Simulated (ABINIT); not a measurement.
# Quasiparticle gap of TlBr (Pm-3m) in ABINIT, part 3 of 3

Aim: the G0W0 gap of TlBr (Pm-3m) on PBE, step by step.

ABINIT 10.8.3; PBE and many-body steps on it, plane waves. Known limits of the many-body steps: not at the basis limit; no spin-orbit coupling; coarse k mesh.

So far. Step 4 (Empty states on the mesh, 4×4×4 mesh, 234 bands): On this mesh the gap is 1.862 eV. Step 5 (Screening, 4×4×4 mesh, 226 bands, screening to 190.5 eV): Local fields lower ε∞ by 14 %. On a Γ-centred mesh this coarse the value itself is usually too large, while a short band sum pulls it down.

## (6) Self-energy, 4×4×4 mesh, 226 bands, screening to 190.5 eV

The self-energy is evaluated for the states that the input lists, and the levels follow from it, in one-shot runs by the linearised quasiparticle equation.

This step: G0W0 on PBE, plane waves, norm-conserving pseudopotentials.

Contents of run.abi:

```
acell 3*1.0 Angstrom
rprim 
  3.980000000000 0.000000000000 0.000000000000
  0.000000000000 3.980000000000 0.000000000000
  0.000000000000 0.000000000000 3.980000000000
ntypat 2
znucl 81 35
natom 2
typat 1 2
xred 
  0.000000000000 0.000000000000 0.000000000000
  0.500000000000 0.500000000000 0.500000000000
pp_dirpath "pseudos"
pseudos "Tl.upf, Br.upf"
ecut 34
ngkpt 4 4 4
nshiftk 1
shiftk 0 0 0
kptopt 1
chksymbreak 0
istwfk *1
occopt 1
irdwfk 1
optdriver 4
nband 226
gwcalctyp 0
ecutsigx 34
symsigma 1
nkptgw 2
kptgw 
  0.5000000000 0.0000000000 0.0000000000
  0.0000000000 0.0000000000 0.0000000000
bdgw 
  17 22
  17 21
ecuteps 7
irdscr 1
ppmodel 1
indata_prefix "in"
outdata_prefix "out"
tmpdata_prefix "tmp"
```

Command:

```sh
OMP_NUM_THREADS=1 mpirun -n 8 abinit run.abi > log
```

Numbers of over 12 decimals in the logs are rounded to 6 here.

What it wrote:

```text
.Version 10.8.3 of ABINIT. v10.8.2 released Aug 2026.

 Symmetries : space group Pm -3 m (#221); Bravais cP (primitive cubic)
[... echo of the input left out ...]
== DATASET  1 ==================================================================
-   mpi_nproc: 8, omp_nthreads: 1 (-1 if OMP is not activated)

--- !DatasetInfo
iteration_state: {dtset: 1, }
dimensions: {natom: 2, nkpt: 10, mband: 226, nsppol: 1, nspinor: 1, nspden: 1, mpw: 4068, }
cutoff_energies: {ecut:  34.0, pawecutdg:  -1.0, }
electrons: {nelect:   3.80000000E+01, charge:   0.00000000E+00, occopt:   1.00000000E+00, tsmear:   1.00000000E-02, }

 SIGMA: Calculation of the GW corrections

 Based on a program developped by R.W. Godby, V. Olevano, G. Onida, and L. Reining.
 Incorporated in ABINIT by V. Olevano, G.-M. Rignanese, and M. Torrent.
.Using double precision arithmetic ; gwpc =  8

[... cell and pseudopotentials left out ...]
--------------------------------------------------------------------------------

 ==== K-mesh for the wavefunctions ====
 Number of points in the irreducible wedge :    10
[... list of points left out ...]
 Together with 48 symmetry operations and time-reversal symmetry
 yields    64 points in the full Brillouin Zone.

 ==== Q-mesh for screening function ====
 Number of points in the irreducible wedge :    10
[... list of points left out ...]
 Together with 48 symmetry operations and time-reversal symmetry
 yields    64 points in the full Brillouin Zone.

 vcoul_init : cutoff-mode = AUXILIARY_FUNCTION
 q-points for optical limit:   1
     1)      0.000010    0.000020    0.000030
 setmesh: FFT mesh size selected  =    40x   40x   40
          total number of points  =        64000

 Number of electrons calculated from density =   38.0000; Expected =   38.0000
 average of density, n =  0.089318
 r_s =    1.3878
 omega_plasma =   28.8287 [eV]

 === KS Band Gaps ===
  >>>> For spin  1
   Minimum direct gap =   1.8625 [eV], located at k-point      :   0.5000  0.0000  0.0000
   Fundamental gap    =   1.8625 [eV], Top of valence bands at :   0.5000  0.0000  0.0000
                                       Bottom of conduction at :   0.5000  0.0000  0.0000
 SIGMA fundamental parameters:
 PLASMON POLE MODEL  1
 number of plane-waves for SigmaX                 3959
 number of plane-waves for SigmaC and W            389
 number of plane-waves for wavefunctions          3959
 number of bands                                   226
 number of independent spin polarizations            1
 number of spinorial components                      1
 number of k-points in IBZ                          10
 number of q-points in IBZ                          10
 number of symmetry operations                      48
 number of k-points in BZ                           64
 number of q-points in BZ                           64
 number of frequencies for dSigma/dE                 9
 frequency step for dSigma/dE [eV]                0.25
 number of omega for Sigma on real axis              0
 max omega for Sigma on real axis  [eV]           0.00
 zcut for avoiding poles [eV]                     0.10

 EPSILON^-1 parameters (SCR file):
 dimension of the eps^-1 matrix on file            389
 dimension of the eps^-1 matrix used               389
 number of plane-waves for wavefunctions          3959
 number of bands                                   226
 number of q-points in IBZ                          10
 number of frequencies                               2
 number of real frequencies                          1
 number of imag frequencies                          1

 matrix elements of self-energy operator (all in [eV])

 Perturbative Calculation

--- !SelfEnergy_ee
iteration_state: {dtset: 1, }
kpoint     : [   0.500,    0.000,    0.000, ]
spin       : 1
KS_gap     :    1.862
QP_gap     :    3.493
Delta_QP_KS:    1.630
data: !SigmaeeData |
     Band     E0 <VxcDFT>   SigX SigC(E0)      Z dSigC/dE  Sig(E)    E-E0       E
       17   3.024 -14.779 -19.802   2.613   0.795  -0.258 -16.695  -1.916   1.108
       18   3.024 -14.779 -19.802   2.613   0.795  -0.258 -16.695  -1.916   1.108
       19   3.826 -14.940 -18.381   1.476   0.807  -0.239 -16.526  -1.586   2.240
       20   5.688  -9.447  -6.169  -3.226   0.832  -0.202  -9.403   0.044   5.733
       21   9.598 -10.016  -5.523  -3.939   0.824  -0.214  -9.559   0.457  10.054
       22   9.598 -10.016  -5.523  -3.939   0.824  -0.214  -9.559   0.457  10.054

--- !SelfEnergy_ee
iteration_state: {dtset: 1, }
kpoint     : [   0.000,    0.000,    0.000, ]
spin       : 1
KS_gap     :    8.321
QP_gap     :   10.377
Delta_QP_KS:    2.056
data: !SigmaeeData |
     Band     E0 <VxcDFT>   SigX SigC(E0)      Z dSigC/dE  Sig(E)    E-E0       E
       17   2.525 -13.885 -18.874   2.635   0.793  -0.260 -15.753  -1.867   0.657
       18   2.525 -13.885 -18.874   2.635   0.793  -0.260 -15.753  -1.867   0.657
       19   2.525 -13.885 -18.874   2.635   0.793  -0.260 -15.753  -1.867   0.657
       20  10.846  -8.544  -4.214  -4.102   0.827  -0.209  -8.355   0.189  11.034
       21  10.846  -8.544  -4.214  -4.102   0.827  -0.209  -8.355   0.189  11.034

== END DATASET(S) ==============================================================
================================================================================

 -outvars: echo values of variables after computation  --------
           etotal      0.0000000000E+00
            nband         226
             nkpt          10
          spgroup         221
 [... the other variables as echoed above ...]

 Calculation completed.
```

Run time: 44 s. Hardware: 8 MPI ranks of Intel Xeon Platinum 8175M at 2.50GHz (Skylake/Cascade Lake), shared host; peak memory 2.7 GiB; 5.8 min of CPU time.

Numbers from this step:

| Property | Result |
| --- | --- |
| G0W0 gap on the points computed | 3.493 eV |
| starting gap on the mesh | 1.862 eV |
| k of the valence top | 0.5, 0, 0 |
| k of the conduction bottom | 0.5, 0, 0 |
| Z at the valence top | 0.807 |
| Z at the conduction bottom | 0.832 |
| least direct G0W0 gap on the computed points | 3.493 eV |

The gap on the mesh goes from 1.86 eV to 3.49 eV, a correction of +1.63 eV.

Limits: finite bands, cutoff and mesh; no spin-orbit coupling; coarse k mesh. v1 is the top filled band, c1 the lowest empty one. The levels before and after the correction (eV, zero at the valence-band top of each column):

```
           conduction bottom  valence top
Kohn-Sham               1.86         0.00
     G0W0               3.49         0.00
```

```
                     level  energy (eV)
Kohn-Sham  (0.5 0 0) v3-v2       -0.802
Kohn-Sham     (0.5 0 0) v1        0.000
Kohn-Sham     (0.5 0 0) c1        1.862
Kohn-Sham  (0.5 0 0) c2-c3        5.772
     G0W0  (0.5 0 0) v3-v2       -1.132
     G0W0     (0.5 0 0) v1        0.000
     G0W0     (0.5 0 0) c1        3.493
     G0W0  (0.5 0 0) c2-c3        7.814
```

## (7) Where the time went

Times are wall times on 8 MPI ranks of Intel Xeon Platinum 8175M at 2.50GHz (Skylake/Cascade Lake), shared host, good to a factor of about two.

```
                          step     time  share  memory (GiB)
                  ground state     17 s    5 %          0.63
bands along the symmetry lines     18 s    6 %          0.61
      empty states on the mesh  1.7 min   32 %           7.5
                     screening  2.3 min   43 %           2.6
                   self-energy     44 s   14 %           2.7
```

## (8) Results

```
PBE gap              : 1.86 eV, direct
G0W0 gap on the mesh : 3.49 eV
GW settings          : 4×4×4 mesh, 226 bands, screening to 190.5 eV, Godby-Needs plasmon pole
known limits         : not at the basis limit; no spin-orbit coupling; coarse k mesh
```

In words: G0W0 moves the gap on the mesh from 1.86 eV to 3.49 eV (+1.63 eV), with Z of 0.81 and 0.83 at the edges. Local fields lower the RPA ε∞ on this mesh from 7.55 to 6.52; a Γ-centred mesh this coarse tends to raise both, most where the direct gap is narrow, while a short band sum lowers them. Only 2 of the mesh's irreducible points were corrected, so a valley elsewhere could overtake. Bands and cutoff are finite, so the gap is not at the basis limit. The miss can reach some tenths of an eV and take either sign; the mesh is an error of its own. In the G0W0 run levels were corrected at 2 k points alone, so a gap called «on the mesh» is the least over those, and an edge elsewhere would be missed. The 4×4×4 mesh is coarse for this cell, which bears on the long-range parts of exchange and screening. Where an edge is built on 6p states of lead, bismuth or thallium, scalar-relativistic gaps usually stand too wide, by a few tenths to over one eV. The many-body steps are scalar-relativistic: spin-orbit coupling is not in them.

[Paths, hosts, dates, memory and timing lines, banners, echoed tables and standing remarks are left out of the program output.]

[Logs are printed without paths, hosts, clocks, repeated set-up lines and the standing remarks that a program may print on its own settings, such as how far it seeks lower states.]

[Runs of the session that timed out or met a known fault of the program may be left out.]

[Hosts, paths, dates, database ids (printed as entryN), source tags and the programs' standing remarks are cut or masked in the printed files.]

[G0W0 gaps are taken among the corrected bands and points alone; a level outside them can change the order at an edge.]

[Where the unnamed code stands beside ABINIT at settings called matched, ABINIT's density can come from a denser mesh and the files from another edition; pairs whose starting gaps differed by over 0.03 eV were left out, so agreement reads better than it is.]
